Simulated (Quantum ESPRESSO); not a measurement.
# Near-edge structure at the B K edge of Sc3InB (Pm-3m), part 2 of 2

What does one-electron theory with a core hole give for the B K edge of Sc3InB (Pm-3m)?

Quantum ESPRESSO 7.5; X-ray absorption near-edge structure, plane-wave PAW PBEsol, one-electron final states by a Lanczos continued fraction.

So far. Step 8 (Spectrum with XCH, B atom 5): The total-energy difference is 189.34 eV. One term is added: -5.59 eV, since the hole is spin-paired here and a spin-polarised one costs that much less in the free atom (computed apart). The photon energy is then 183.75 eV. The functional leaves an error in such absolute values: in the free atom PBEsol prices this hole 1.2 eV below PBE (computed apart), and PBE is itself good to a few eV. Step 12 (Spectrum with FCH, B atom 5): The scaled spectrum changes by 3 % r.m.s.

### 15. Spectrum with XCH, B atom 5

Changed against the first core-hole run: supercell atoms from 10 to 5.

xspectra.in

```
&input_xspectra
   calculation='xanes_dipole', edge='K'
   prefix='x', outdir='tmp', xiabs=3, xe0=10.4286
   xonly_plot=.false., x_save_file='xanes.sav'
   xniter=3000, xcheck_conv=20, xerror=0.005
   xcoordcrys=.false., xepsilon(1)=1, xepsilon(2)=0, xepsilon(3)=0
/
&plot
   xnepoint=413, xemin=-10, xemax=45, terminator=.true., cut_occ_states=.true.
   xgamma=0.4
/
&pseudos
   filecore='../B.wfc'
/
&cut_occ
   cut_desmooth=0.1, cut_stepl=0.05, cut_stepu=0.05, cut_ierror=1e-5
/
7 7 7 0 0 0
```

Started as:

```console
$ OMP_NUM_THREADS=1 mpirun --oversubscribe --bind-to none -np 4 xspectra.x -nk 4 -in xspectra.in > xspectra.out
```

It took 2.3 min on 4 MPI ranks of Arm Neoverse V1, shared host; peak memory 0.17 GiB; 9.3 min of CPU time.

```
E (eV)  first run  this run
  -2.0       0.04      0.04
  -1.0       0.07      0.06
   0.0       0.20      0.13
   1.0       0.32      0.35
   2.0       0.96      0.99
   3.0       0.65      0.61
   4.0       0.93      1.32
   5.0       2.03      1.59
   6.0       1.42      1.29
   7.0       1.21      1.26
   8.0       1.18      1.48
   9.0       1.21      1.59
  10.0       1.35      1.00
  11.0       0.98      0.96
  12.0       1.08      1.44
  13.0       1.54      1.53
  14.0       1.53      1.01
  15.0       0.73      0.56
  16.0       0.48      0.48
  17.0       0.53      0.67
  18.0       0.65      0.84
  19.0       0.86      0.74
  20.0       0.55      0.52
  21.0       0.68      0.78
  22.0       0.96      0.94
  23.0       0.97      0.87
  24.0       0.73      0.77
  25.0       0.72      0.73
  26.0       0.67      0.69
  27.0       0.82      0.96
  28.0       1.05      0.87
  29.0       0.77      0.82
  30.0       0.60      0.62
  31.0       0.72      0.85
  32.0       0.76      0.74
```

Against the first run the r.m.s. difference is 23 %. The highest intensity below 16 eV goes from 5.4 eV (2.32) to 4.6 eV (1.75).

The photon energy of the zero moves by -0.08 eV.

### 16. Reference energy of the supercell

The cell and cutoff change for the next run, so it gets a reference energy of its own.

scf.in

```
&control
   calculation='scf', prefix='x', pseudo_dir='../pp', outdir='tmp', tprnfor=.true.
/
&system
   ibrav=0, nat=10, ntyp=3, nbnd=60
   ecutwfc=75, ecutrho=600
   occupations='smearing', smearing='mv', degauss=0.015
/
&electrons
   conv_thr=1.0e-07, electron_maxstep=120
   mixing_beta=0.5
/
ATOMIC_SPECIES
In 1.0 In.pbesol-dn-kjpaw.UPF
Sc 1.0 Sc.pbesol-spn-kjpaw.UPF
B 1.0 B.pbesol-n-kjpaw.UPF
CELL_PARAMETERS angstrom
  4.56000000 0.00000000 4.56000000
  0.00000000 4.56000000 4.56000000
  -4.56000000 0.00000000 4.56000000
ATOMIC_POSITIONS crystal
In   0.00000000 0.00000000 0.00000000
In   0.50000000 0.00000000 0.50000000
Sc   0.00000000 0.50000000 0.50000000
Sc   0.50000000 0.50000000 0.00000000
Sc   0.50000000 0.00000000 0.00000000
Sc   0.00000000 0.00000000 0.50000000
Sc   0.00000000 0.50000000 0.00000000
Sc   0.50000000 0.50000000 0.50000000
B    0.25000000 0.50000000 0.75000000
B    0.75000000 0.50000000 0.25000000
K_POINTS automatic
6 6 6 0 0 0
```

Started as:

```console
$ OMP_NUM_THREADS=1 mpirun --oversubscribe --bind-to none -np 4 pw.x -nk 4 -in scf.in > scf.out
```

Run time: 7.5 min. Hardware: 4 MPI ranks; peak memory 0.54 GiB.

Reference energy: -445932.226 eV with the cores included.

### 17. Supercell with XCH, B atom 5

A test of how far the result depends on this setting.

Changed against the first core-hole run: cutoff (Ry) to 75 and density cutoff (Ry) to 600.

Edit scf.in of step 16 so:

```diff
@@ -4,3 +4,3 @@
 &system
-   ibrav=0, nat=10, ntyp=3, nbnd=60
+   ibrav=0, nat=10, ntyp=4, nbnd=61
    ecutwfc=75, ecutrho=600
@@ -15,2 +15,3 @@
 Sc 1.0 Sc.pbesol-spn-kjpaw.UPF
+B0 1.0 B.pbesol-n-kjpaw-1sch.UPF
 B 1.0 B.pbesol-n-kjpaw.UPF
@@ -29,3 +30,3 @@
 Sc   0.50000000 0.50000000 0.50000000
-B    0.25000000 0.50000000 0.75000000
+B0   0.25000000 0.50000000 0.75000000
 B    0.75000000 0.50000000 0.25000000
```

It took 5.3 min on 4 MPI ranks; peak memory 0.55 GiB; 21 min of CPU time.

Energy with the hole: -445742.885 eV, cores included.

### 18. Spectrum with XCH, B atom 5

Changed against the first core-hole run: cutoff (Ry) to 75 and density cutoff (Ry) to 600.

Edit xspectra.in of step 15 so:

```diff
@@ -2,3 +2,3 @@
    calculation='xanes_dipole', edge='K'
-   prefix='x', outdir='tmp', xiabs=3, xe0=10.4286
+   prefix='x', outdir='tmp', xiabs=3, xe0=10.2432
    xonly_plot=.false., x_save_file='xanes.sav'
```

Started as:

```console
$ OMP_NUM_THREADS=1 mpirun --oversubscribe --bind-to none -np 4 xspectra.x -nk 4 -in xspectra.in > xspectra.out
```

Wall time 11 min (4 MPI ranks); peak memory 0.05 GiB.

The run was cut off at its time limit.

The time allowed ran out, so this step gives no result.

### 19. With and without the hole

Both curves are counted from their own zero, so only the shift of weight within the empty states shows.

```
E (eV)  no hole   XCH
  -2.0     0.04  0.04
  -1.0     0.09  0.07
   0.0     0.34  0.20
   1.0     0.33  0.32
   2.0     0.64  0.96
   3.0     0.60  0.65
   4.0     0.55  0.93
   5.0     0.94  2.03
   6.0     1.68  1.42
   7.0     1.03  1.21
   8.0     1.20  1.18
   9.0     1.18  1.21
  10.0     1.18  1.35
  11.0     1.10  0.98
  12.0     1.01  1.08
  13.0     1.49  1.54
  14.0     1.88  1.53
  15.0     1.63  0.73
  16.0     0.74  0.48
  17.0     0.67  0.53
  18.0     0.71  0.65
  19.0     0.97  0.86
  20.0     0.74  0.55
  21.0     0.63  0.68
  22.0     0.78  0.96
  23.0     1.04  0.97
  24.0     1.02  0.73
  25.0     0.86  0.72
  26.0     0.80  0.67
  27.0     0.81  0.82
  28.0     1.07  1.05
  29.0     1.01  0.77
  30.0     0.81  0.60
  31.0     0.74  0.72
  32.0     0.93  0.76
```

With each curve scaled to its own mean, the area from −2 to 6 eV with the hole is 5.9 against 4.4, and the centre of weight from −1 to 20 eV moves by -1.0 eV: the hole pulls the absorber's empty states down.

### 20. Summary of results

| Property | Result |
| --- | --- |
| absorber and edge | B K, atom 5 of the ground-state input (counted from 1) |
| surroundings | 6 Sc at 2.28 Å (octahedral, site symmetry m-3m) |
| highest intensity below 16 eV | 5.4 eV above the zero, height 2.32 |
| photon energy of the zero, with the added terms | 183.8 eV (raw 189.3 eV; PBEsol puts this hole about 1 eV below PBE, itself good to a few eV) |

The B K edge of atom 5, with 6 Sc at 2.28 Å (octahedral, site symmetry m-3m), has its highest intensity of the first 16 eV at 5.4 eV above the zero, near 189 eV in photon energy (PBEsol puts this hole about 1 eV below PBE, itself good to a few eV), 2.3 times the mean level of the first 20 eV (Lorentzian half width 0.4 eV). With each curve scaled to its own mean, the area from −2 to 6 eV with the hole is 5.9 against 4.4, and the centre of weight from −1 to 20 eV moves by -1.0 eV: the hole pulls the absorber's empty states down. Changing the core hole to FCH alters the shape by 3 % r.m.s., so the result is insensitive to this choice. Changing the supercell atoms from 10 to 5 alters the shape by 23 % r.m.s., a modest effect on the whole. The holes are only 6.4 Å apart, so the shape is probably not converged with cell size; no larger cell was run here. Lifetime broadening is put in by hand, and intensities beyond about 20 eV depend on it and on the partial waves. The structure is a published determination, not relaxed.

[Logs are printed without paths, hosts, clocks, repeated set-up lines and the standing remarks that a program may print on its own settings, such as how far it seeks lower states.]

[Hosts, paths, dates, database ids (printed as entryN), source tags and the programs' standing remarks are cut or masked in the printed files.]

[Lists of maxima count a maximum above −3 eV only where it reaches 4 % of the highest in the window and stands out from its surroundings by 2 % of it (1.5 % where it reaches 55 %); shoulders and weaker maxima are passed over, and of the rest the first, up to two pre-edge ones and the few strongest are named.]
